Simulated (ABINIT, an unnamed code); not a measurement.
# A GW chain in ABINIT: SrCl2 (Fm-3m), part 2 of 3

How does a plane-wave GW calculation on SrCl2 (Fm-3m) run from the first input to the gap?

ABINIT 10.8.3.22 (patched build); PBE and many-body steps on it, plane waves. Known limits of the many-body steps: not at the basis limit; no spin-orbit coupling; coarse k mesh.

So far. Step 2 (Ground state): The gap is indirect, with the least direct gap 0.17 eV higher.

## Step 3: Bands along the symmetry lines

Level of this step: DFT, PBE, plane waves, norm-conserving pseudopotentials (ABINIT).

The cheap functional maps the bands first; the places of the edges decide which points the dearer methods must see.

run.abi

```
acell 3*1.0 Angstrom
rprim 
  -0.000000000000 3.488350000000 3.488350000000
  3.488350000000 -0.000000000000 3.488350000000
  3.488350000000 3.488350000000 -0.000000000000
ntypat 2
znucl 38 17
natom 3
typat 1 2 2
xred 
  0.000000000000 0.000000000000 0.000000000000
  0.250000000000 0.250000000000 0.250000000000
  0.750000000000 0.750000000000 0.750000000000
pp_dirpath "pseudos"
pseudos "Sr.upf, Cl.upf"
ecut 28
iscf -2
irdden 1
kptopt 0
nkpt 50
kpt 
  0.00000000 0.00000000 0.00000000
  0.06250000 0.00000000 0.06250000
  0.12500000 0.00000000 0.12500000
  0.18750000 0.00000000 0.18750000
  0.25000000 0.00000000 0.25000000
  0.31250000 0.00000000 0.31250000
  0.37500000 0.00000000 0.37500000
  0.43750000 0.00000000 0.43750000
  0.50000000 0.00000000 0.50000000
  0.51562500 0.03125000 0.51562500
  0.53125000 0.06250000 0.53125000
  0.54687500 0.09375000 0.54687500
  0.56250000 0.12500000 0.56250000
  0.57812500 0.15625000 0.57812500
  0.59375000 0.18750000 0.59375000
  0.60937500 0.21875000 0.60937500
  0.62500000 0.25000000 0.62500000
  0.37500000 0.37500000 0.75000000
  0.32812500 0.32812500 0.65625000
  0.28125000 0.28125000 0.56250000
  0.23437500 0.23437500 0.46875000
  0.18750000 0.18750000 0.37500000
  0.14062500 0.14062500 0.28125000
  0.09375000 0.09375000 0.18750000
  0.04687500 0.04687500 0.09375000
  0.00000000 0.00000000 0.00000000
  0.06250000 0.06250000 0.06250000
  0.12500000 0.12500000 0.12500000
  0.18750000 0.18750000 0.18750000
  0.25000000 0.25000000 0.25000000
  0.31250000 0.31250000 0.31250000
  0.37500000 0.37500000 0.37500000
  0.43750000 0.43750000 0.43750000
  0.50000000 0.50000000 0.50000000
  0.50000000 0.46875000 0.53125000
  0.50000000 0.43750000 0.56250000
  0.50000000 0.40625000 0.59375000
  0.50000000 0.37500000 0.62500000
  0.50000000 0.34375000 0.65625000
  0.50000000 0.31250000 0.68750000
  0.50000000 0.28125000 0.71875000
  0.50000000 0.25000000 0.75000000
  0.50000000 0.21875000 0.71875000
  0.50000000 0.18750000 0.68750000
  0.50000000 0.15625000 0.65625000
  0.50000000 0.12500000 0.62500000
  0.50000000 0.09375000 0.59375000
  0.50000000 0.06250000 0.56250000
  0.50000000 0.03125000 0.53125000
  0.50000000 0.00000000 0.50000000
istwfk *1
nband 19
nbdbuf 2
tolwfr 1e-08
nstep 40
prtwf 0
prtvol 0
indata_prefix "in"
outdata_prefix "out"
tmpdata_prefix "tmp"
```

On the command line:

```sh
$ abinit run.abi > log
```

Numbers of over 12 decimals in the logs are rounded to 6 here.

Output:

```text
.Version 10.8.3.22 of ABINIT. v10.8.2 released Aug 2026.

 Symmetries : space group Fm -3 m (#225); Bravais cF (face-center cubic)
[... echo of the input left out ...]
== DATASET  1 ==================================================================
-   mpi_nproc: 1, omp_nthreads: -1 (-1 if OMP is not activated)

--- !DatasetInfo
iteration_state: {dtset: 1, }
dimensions: {natom: 3, nkpt: 50, mband: 19, nsppol: 1, nspinor: 1, nspden: 1, mpw: 4088, }
cutoff_energies: {ecut:  28.0, pawecutdg:  -1.0, }
electrons: {nelect:   2.40000000E+01, charge:   0.00000000E+00, occopt:   1.00000000E+00, tsmear:   1.00000000E-02, }

 Real(R)+Recip(G) space primitive vectors, cartesian coordinates (Bohr,Bohr^-1):
 R(1)=  0.0000000  6.5920261  6.5920261  G(1)= -0.0758492  0.0758492  0.0758492
 R(2)=  6.5920261  0.0000000  6.5920261  G(2)=  0.0758492 -0.0758492  0.0758492
 R(3)=  6.5920261  6.5920261  0.0000000  G(3)=  0.0758492  0.0758492 -0.0758492
 Unit cell volume ucvol=  5.7291047E+02 bohr^3
 Angles (23,13,12)=  6.00000000E+01  6.00000000E+01  6.00000000E+01 degrees

 getcut: wavevector=  0.0000  0.0000  0.0000  ngfft=  48  48  48
         ecut(hartree)=     28.000   => boxcut(ratio)=   2.16154

--- Pseudopotential description ------------------------------------------------
- Sr Generated using ONCVPSP code by D. R. Hamann
- 38.00000  10.00000  171031                  znucl, zion, pspdat
12 -101130 2 -1 1834                          pspcod,pspxc,lmax,lloc,mmax
     nproj     2     2     2
  pspatm : epsatm=   12.84204793
         --- l  ekb(1:nproj) -->
             0    9.951127    1.027824
             1    7.382610    1.665143
             2    4.168853    0.950057
 pspatm: atomic psp has been read  and splines computed

- Cl Generated using ONCVPSP code by D. R. Hamann
- 17.00000   7.00000  171031                  znucl, zion, pspdat
12 -101130 2 -1 1028                          pspcod,pspxc,lmax,lloc,mmax
     nproj     2     2     2
  pspatm : epsatm=    9.12776517
         --- l  ekb(1:nproj) -->
[...]
pspatm: atomic psp has been read  and splines computed

--------------------------------------------------------------------------------

================================================================================
 prteigrs : about to open file out_EIG
 Non-SCF case, kpt    1 (  0.00000  0.00000  0.00000), residuals and eigenvalues=
  3.02E-09  1.38E-09  2.24E-09  4.09E-09  2.96E-09  7.20E-09  3.93E-09  4.65E-09
  7.03E-09  3.68E-09  5.10E-09  4.60E-09  7.50E-09  7.63E-09  8.44E-09  3.04E-09
[...]
-1.1454E+00 -4.8351E-01 -4.8351E-01 -4.8351E-01 -4.2746E-01 -3.9632E-01
 -1.6493E-02 -1.6493E-02 -1.6493E-02  4.9003E-02  4.9003E-02  4.9003E-02
  2.5763E-01  2.8575E-01  2.8575E-01  3.9110E-01  3.9110E-01  3.9110E-01
  4.0439E-01
 Non-SCF case, kpt    2 (  0.06250  0.00000  0.06250), residuals and eigenvalues=
  3.52E-09  2.57E-09  1.39E-09  3.44E-09  3.98E-09  3.94E-09  3.99E-09  6.65E-09
[...]
4.0269E-01
 Non-SCF case, kpt    3 (  0.12500  0.00000  0.12500), residuals and eigenvalues=
[...]
3.9719E-01
[...]
Non-SCF case, kpt   49 (  0.50000  0.03125  0.53125), residuals and eigenvalues=
[...]
4.2664E-01
 Non-SCF case, kpt   50 (  0.50000  0.00000  0.50000), residuals and eigenvalues=
[...]
-3.9631E-02 -7.4484E-03 -7.4484E-03  4.6723E-02  4.6723E-02  6.1281E-02
  2.6384E-01  3.2051E-01  3.4190E-01  3.5597E-01  3.5597E-01  3.7894E-01
  4.2819E-01

--- !ResultsGS
iteration_state: {dtset: 1, }
comment   : Summary of ground state results
lattice_vectors:
- [ -0.0000000,   6.5920261,   6.5920261, ]
- [  6.5920261,  -0.0000000,   6.5920261, ]
- [  6.5920261,   6.5920261,  -0.0000000, ]
lattice_lengths: [   9.32253,    9.32253,    9.32253, ]
lattice_angles: [ 60.000,  60.000,  60.000, ] # degrees, (23, 13, 12)
lattice_volume:   5.7291047E+02
convergence: {deltae:  0.000E+00, res2:  0.000E+00, residm:  9.997E-09, diffor:  0.000E+00, }
etotal    :  -6.73065213E+01
entropy   :   0.00000000E+00
fermie    :   6.12810147E-02
cartesian_stress_tensor: null
pressure_GPa: null
xred      :
- [  0.0000E+00,   0.0000E+00,   0.0000E+00, Sr]
- [  2.5000E-01,   2.5000E-01,   2.5000E-01, Cl]
- [  7.5000E-01,   7.5000E-01,   7.5000E-01, Cl]
cartesian_forces: null
force_length_stats: {min: null, max: null, mean: null, }

 Integrated electronic density in atomic spheres:
 ------------------------------------------------
 Atom  Sphere_radius  Integrated_density
[...]
================================================================================

 ----iterations are completed or convergence reached----

 Mean square residual over all n,k,spin=   53.254E-10; max=  99.974E-10
 reduced coordinates (array xred) for    3 atoms
[...]
cartesian coordinates (angstrom) at end:
    1      0.000000     0.000000     0.000000
    2      1.744175     1.744175     1.744175
    3      5.232525     5.232525     5.232525
 length scales=  1.889726125908  1.889726125908  1.889726125908 bohr
              =  1.000000000000  1.000000000000  1.000000000000 angstroms
 prteigrs : about to open file out_EIG
 Eigenvalues (hartree) for nkpt=  50  k points:
 kpt#   1, nband= 19, wtk=  1.00000, kpt=  0.0000  0.0000  0.0000 (reduced coord)
[...]
kpt#   2, nband= 19, wtk=  1.00000, kpt=  0.0625  0.0000  0.0625 (reduced coord)
[...]
kpt#   3, nband= 19, wtk=  1.00000, kpt=  0.1250  0.0000  0.1250 (reduced coord)
[...]
kpt#  49, nband= 19, wtk=  1.00000, kpt=  0.5000  0.0313  0.5313 (reduced coord)
[...]
0.35613    0.38222    0.42664
 kpt#  50, nband= 19, wtk=  1.00000, kpt=  0.5000  0.0000  0.5000 (reduced coord)
  -1.14529   -0.49651   -0.48474   -0.48474   -0.40740   -0.39933   -0.03963   -0.00745
  -0.00745    0.04672    0.04672    0.06128    0.26384    0.32051    0.34190    0.35597
   0.35597    0.37894    0.42819

== END DATASET(S) ==============================================================
================================================================================

 -outvars: echo values of variables after computation  --------
            nband          19
             nkpt          50
          spgroup         225
 [... the other variables as echoed above ...]

 Calculation completed.
```

Numbers from this step:

| Property | Result |
| --- | --- |
| gap | 5.343 eV |
| k of the valence top | 0.5, 0, 0.5 |
| k of the conduction bottom | 0, 0, 0 |
| least direct gap | 5.512 eV |

The gap is 5.343 eV, as in the run before at this level.

Electronic bands along the path, in eV, zero at the top of the highest filled band:

```
    point  band 9  band 10  band 11  band 12  band 13  band 14  band 15  band 16
        Γ   -2.12    -0.33    -0.33    -0.33     5.34     6.11     6.11     8.97
  halfway   -1.72    -1.19    -0.33    -0.33     6.06     6.67     6.79     8.09
        X   -1.87    -0.40    -0.40     0.00     5.51     7.05     7.64     8.02
  halfway   -1.83    -0.48    -0.43    -0.03     5.65     7.07     7.55     7.75
        U   -1.71    -0.71    -0.53    -0.11     5.96     7.14     7.35     7.60
jump to K   -1.71    -0.71    -0.53    -0.11     5.96     7.14     7.35     7.60
  halfway   -1.43    -1.31    -0.96    -0.30     6.39     6.66     6.72     8.09
        Γ   -2.12    -0.33    -0.33    -0.33     5.34     6.11     6.11     8.97
  halfway   -1.75    -0.92    -0.64    -0.64     6.45     6.50     6.50     7.78
        L   -1.49    -1.31    -1.04    -1.04     6.73     6.73     7.53     7.85
  halfway   -1.39    -1.15    -0.55    -0.53     6.33     6.94     7.40     7.73
        W   -1.21    -1.21    -0.31    -0.10     6.24     7.02     7.23     7.23
  halfway   -1.69    -0.65    -0.36    -0.04     5.79     7.09     7.43     7.58
        X   -1.87    -0.40    -0.40     0.00     5.51     7.05     7.64     8.02
```

## Step 4: Empty states on the mesh, 2×2×2 mesh, 57 bands

The sums over transitions need many empty states on a uniform mesh; this step solves for them.

run.abi

```
acell 3*1.0 Angstrom
rprim 
  -0.000000000000 3.488350000000 3.488350000000
  3.488350000000 -0.000000000000 3.488350000000
  3.488350000000 3.488350000000 -0.000000000000
ntypat 2
znucl 38 17
natom 3
typat 1 2 2
xred 
  0.000000000000 0.000000000000 0.000000000000
  0.250000000000 0.250000000000 0.250000000000
  0.750000000000 0.750000000000 0.750000000000
pp_dirpath "pseudos"
pseudos "Sr.upf, Cl.upf"
ecut 28
ngkpt 2 2 2
nshiftk 1
shiftk 0 0 0
kptopt 1
chksymbreak 0
iscf -2
irdden 1
istwfk *1
nband 57
nbdbuf 4
tolwfr 1e-09
nstep 60
prtvol 0
indata_prefix "in"
outdata_prefix "out"
tmpdata_prefix "tmp"
```

On the command line:

```sh
$ abinit run.abi > log
```

Output:

```text
.Version 10.8.3.22 of ABINIT. v10.8.2 released Aug 2026.

 Symmetries : space group Fm -3 m (#225); Bravais cF (face-center cubic)
[... echo of the input left out ...]
== DATASET  1 ==================================================================
-   mpi_nproc: 1, omp_nthreads: -1 (-1 if OMP is not activated)

--- !DatasetInfo
iteration_state: {dtset: 1, }
dimensions: {natom: 3, nkpt: 3, mband: 57, nsppol: 1, nspinor: 1, nspden: 1, mpw: 4088, }
cutoff_energies: {ecut:  28.0, pawecutdg:  -1.0, }
electrons: {nelect:   2.40000000E+01, charge:   0.00000000E+00, occopt:   1.00000000E+00, tsmear:   1.00000000E-02, }

 Real(R)+Recip(G) space primitive vectors, cartesian coordinates (Bohr,Bohr^-1):
 R(1)=  0.0000000  6.5920261  6.5920261  G(1)= -0.0758492  0.0758492  0.0758492
 R(2)=  6.5920261  0.0000000  6.5920261  G(2)=  0.0758492 -0.0758492  0.0758492
 R(3)=  6.5920261  6.5920261  0.0000000  G(3)=  0.0758492  0.0758492 -0.0758492
 Unit cell volume ucvol=  5.7291047E+02 bohr^3
 Angles (23,13,12)=  6.00000000E+01  6.00000000E+01  6.00000000E+01 degrees

 getcut: wavevector=  0.0000  0.0000  0.0000  ngfft=  48  48  48
         ecut(hartree)=     28.000   => boxcut(ratio)=   2.16154

--- Pseudopotential description ------------------------------------------------
- Sr Generated using ONCVPSP code by D. R. Hamann
- 38.00000  10.00000  171031                  znucl, zion, pspdat
12 -101130 2 -1 1834                          pspcod,pspxc,lmax,lloc,mmax
     nproj     2     2     2
  pspatm : epsatm=   12.84204793
         --- l  ekb(1:nproj) -->
             0    9.951127    1.027824
             1    7.382610    1.665143
             2    4.168853    0.950057
 pspatm: atomic psp has been read  and splines computed

- Cl Generated using ONCVPSP code by D. R. Hamann
- 17.00000   7.00000  171031                  znucl, zion, pspdat
12 -101130 2 -1 1028                          pspcod,pspxc,lmax,lloc,mmax
     nproj     2     2     2
  pspatm : epsatm=    9.12776517
         --- l  ekb(1:nproj) -->
[...]
pspatm: atomic psp has been read  and splines computed

--------------------------------------------------------------------------------

================================================================================
 prteigrs : about to open file out_EIG
 Non-SCF case, kpt    1 (  0.00000  0.00000  0.00000), residuals and eigenvalues=
  6.91E-10  1.82E-10  2.55E-10  5.22E-10  2.39E-10  2.84E-10  2.08E-10  2.65E-10
  5.84E-10  2.03E-10  3.72E-10  4.91E-10  4.58E-10  2.32E-10  5.26E-10  2.74E-10
  5.68E-10  9.96E-10  3.48E-10  6.94E-10  9.14E-10  2.25E-10  6.76E-10  6.14E-10
[...]
7.31E-10
 -1.1454E+00 -4.8351E-01 -4.8351E-01 -4.8351E-01 -4.2746E-01 -3.9632E-01
 -1.6493E-02 -1.6493E-02 -1.6493E-02  4.9003E-02  4.9003E-02  4.9003E-02
  2.5763E-01  2.8575E-01  2.8575E-01  3.9110E-01  3.9110E-01  3.9110E-01
[...]
9.8057E-01  9.8057E-01  9.9987E-01  1.1442E+00  1.1442E+00  1.1442E+00
  1.1836E+00  1.1836E+00  1.1836E+00  1.1994E+00  1.1994E+00  1.1994E+00
[...]
prteigrs : prtvol=0 or 1, do not print more k-points.

--- !ResultsGS
iteration_state: {dtset: 1, }
comment   : Summary of ground state results
lattice_vectors:
- [ -0.0000000,   6.5920261,   6.5920261, ]
- [  6.5920261,  -0.0000000,   6.5920261, ]
- [  6.5920261,   6.5920261,  -0.0000000, ]
lattice_lengths: [   9.32253,    9.32253,    9.32253, ]
lattice_angles: [ 60.000,  60.000,  60.000, ] # degrees, (23, 13, 12)
lattice_volume:   5.7291047E+02
convergence: {deltae:  0.000E+00, res2:  0.000E+00, residm:  9.960E-10, diffor:  0.000E+00, }
etotal    :  -6.73065213E+01
entropy   :   0.00000000E+00
fermie    :   6.12810147E-02
cartesian_stress_tensor: null
pressure_GPa: null
xred      :
- [  0.0000E+00,   0.0000E+00,   0.0000E+00, Sr]
- [  2.5000E-01,   2.5000E-01,   2.5000E-01, Cl]
- [  7.5000E-01,   7.5000E-01,   7.5000E-01, Cl]
cartesian_forces: null
force_length_stats: {min: null, max: null, mean: null, }

 Integrated electronic density in atomic spheres:
 ------------------------------------------------
 Atom  Sphere_radius  Integrated_density
[...]
================================================================================

 ----iterations are completed or convergence reached----

 Mean square residual over all n,k,spin=   48.216E-11; max=  99.600E-11
 reduced coordinates (array xred) for    3 atoms
[...]
0.250000000000      0.250000000000      0.250000000000
       0.750000000000      0.750000000000      0.750000000000

 cartesian coordinates (angstrom) at end:
    1      0.000000     0.000000     0.000000
    2      1.744175     1.744175     1.744175
    3      5.232525     5.232525     5.232525
 length scales=  1.889726125908  1.889726125908  1.889726125908 bohr
              =  1.000000000000  1.000000000000  1.000000000000 angstroms
 prteigrs : about to open file out_EIG
 Eigenvalues (hartree) for nkpt=   3  k points:
 kpt#   1, nband= 57, wtk=  0.12500, kpt=  0.0000  0.0000  0.0000 (reduced coord)
[...]
0.91860    0.91860    0.98057    0.98057    0.99987    1.14419    1.14419    1.14419
   1.18361    1.18361    1.18361    1.19941    1.19941    1.19941    1.20145    1.21792
   1.21792
 prteigrs : prtvol=0 or 1, do not print more k-points.

== END DATASET(S) ==============================================================
================================================================================

 -outvars: echo values of variables after computation  --------
            nband          57
             nkpt           3
          spgroup         225
 [... the other variables as echoed above ...]

 Calculation completed.
```

Numbers from this step:

```yaml
gap: 5.343 eV
k_of_the_valence_top: 0.5, 0.5, 0
k_of_the_conduction_bottom: 0, 0, 0
least_direct_gap: 5.512 eV
k_points_computed: 3
lowest_point_of_the_top_converged_band_above_the_valence_top: 30.97 eV
```

On this mesh the gap is 5.343 eV.

## Step 5: Screening, 2×2×2 mesh, 53 bands, screening to 98 eV

The RPA dielectric matrix is built and inverted for each q.

This step: RPA screening on PBE, plane waves, norm-conserving pseudopotentials.

run.abi: that of step 4 with these lines changed.

```diff
@@ -21,10 +21,11 @@
 chksymbreak 0
-iscf -2
-irdden 1
 istwfk *1
-nband 57
-nbdbuf 4
-tolwfr 1e-09
-nstep 60
-prtvol 0
+occopt 1
+irdwfk 1
+optdriver 3
+nband 53
+ecuteps 3.6
+inclvkb 2
+awtr 1
+symchi 1
 indata_prefix "in"
```

On the command line:

```sh
$ abinit run.abi > log
```

Output:

```text
.Version 10.8.3.22 of ABINIT. v10.8.2 released Aug 2026.

 Symmetries : space group Fm -3 m (#225); Bravais cF (face-center cubic)
[... echo of the input left out ...]
== DATASET  1 ==================================================================
-   mpi_nproc: 1, omp_nthreads: -1 (-1 if OMP is not activated)

--- !DatasetInfo
iteration_state: {dtset: 1, }
dimensions: {natom: 3, nkpt: 3, mband: 53, nsppol: 1, nspinor: 1, nspden: 1, mpw: 4088, }
cutoff_energies: {ecut:  28.0, pawecutdg:  -1.0, }
electrons: {nelect:   2.40000000E+01, charge:   0.00000000E+00, occopt:   1.00000000E+00, tsmear:   1.00000000E-02, }

 SCREENING: Calculation of the susceptibility and dielectric matrices

 Based on a program developped by R.W. Godby, V. Olevano, G. Onida, and L. Reining.
 Incorporated in ABINIT by V. Olevano, G.-M. Rignanese, and M. Torrent.
.Using double precision arithmetic ; gwpc =  8

[... cell and pseudopotentials left out ...]
--------------------------------------------------------------------------------

 ==== K-mesh for the wavefunctions ====
 Number of points in the irreducible wedge :     3
[... list of points left out ...]
 Together with 48 symmetry operations and time-reversal symmetry
 yields     8 points in the full Brillouin Zone.

 ==== Q-mesh for the screening function ====
 Number of points in the irreducible wedge :     3
[... list of points left out ...]
 Together with 48 symmetry operations and time-reversal symmetry
 yields     8 points in the full Brillouin Zone.

 setmesh: FFT mesh size selected  =    30x   30x   30
          total number of points  =        27000

 vcoul_init : cutoff-mode = AUXILIARY_FUNCTION
 q-points for optical limit:   1
     1)      0.000010    0.000020    0.000030

- screening: taking advantage of time-reversal symmetry
- Maximum band index for partially occupied states nbvw = 12
- Remaining bands to be divided among processors   nbcw = 41
- Number of bands treated by each node ~41

 Number of electrons calculated from density =   24.0000; Expected =   24.0000
 average of density, n =  0.041891
 r_s =    1.7862
 omega_plasma =   19.7432 [eV]

 calculating chi0 at frequencies [eV] :
  1    0.000000E+00    0.000000E+00
  2    0.000000E+00    1.974321E+01

--------------------------------------------------------------------------------
  q-point number  1        q = ( 0.000000, 0.000000, 0.000000) [r.l.u.]
--------------------------------------------------------------------------------
[... chi0 elements left out ...]
 For q-point:  0.000010 0.000020 0.000030
  dielectric constant =   2.8604
  dielectric constant without local fields =   3.3683

  Average fulfillment of the sum rule on Im[epsilon] for q-point    1 :     53.85  [%]
[... wings left out ...]
  q-point number  2        q = ( 0.500000, 0.000000, 0.000000) [r.l.u.]
--------------------------------------------------------------------------------
[... chi0 elements left out ...]
  Average fulfillment of the sum rule on Im[epsilon] for q-point    2 :     64.87  [%]

 [... 1 further q-points ...]
```

Numbers from this step:

| Item | Value |
| --- | --- |
| ε∞ with local fields, on this mesh, along the program's q direction | 2.860 |
| the same without local fields | 3.368 |
| plasma frequency | 19.74 eV |
| plane waves in the screening matrix | 169 |

Local fields lower ε∞ by 15 %. On a Γ-centred mesh this coarse the value itself is usually too large, while a short band sum pulls it down.

(Continued in part 3 of 3.)

[Paths, hosts, dates, memory and timing lines, banners, echoed tables and standing remarks are left out of the program output.]

[Logs are printed without paths, hosts, clocks, repeated set-up lines and the standing remarks that a program may print on its own settings, such as how far it seeks lower states.]

[Runs of the session that timed out or met a known fault of the program may be left out.]

[Hosts, paths, dates, database ids (printed as entryN), source tags and the programs' standing remarks are cut or masked in the printed files.]

[G0W0 gaps are taken among the corrected bands and points alone; a level outside them can change the order at an edge.]

[Where the unnamed code stands beside ABINIT at settings called matched, ABINIT's density can come from a denser mesh and the files from another edition; pairs whose starting gaps differed by over 0.03 eV were left out, so agreement reads better than it is.]
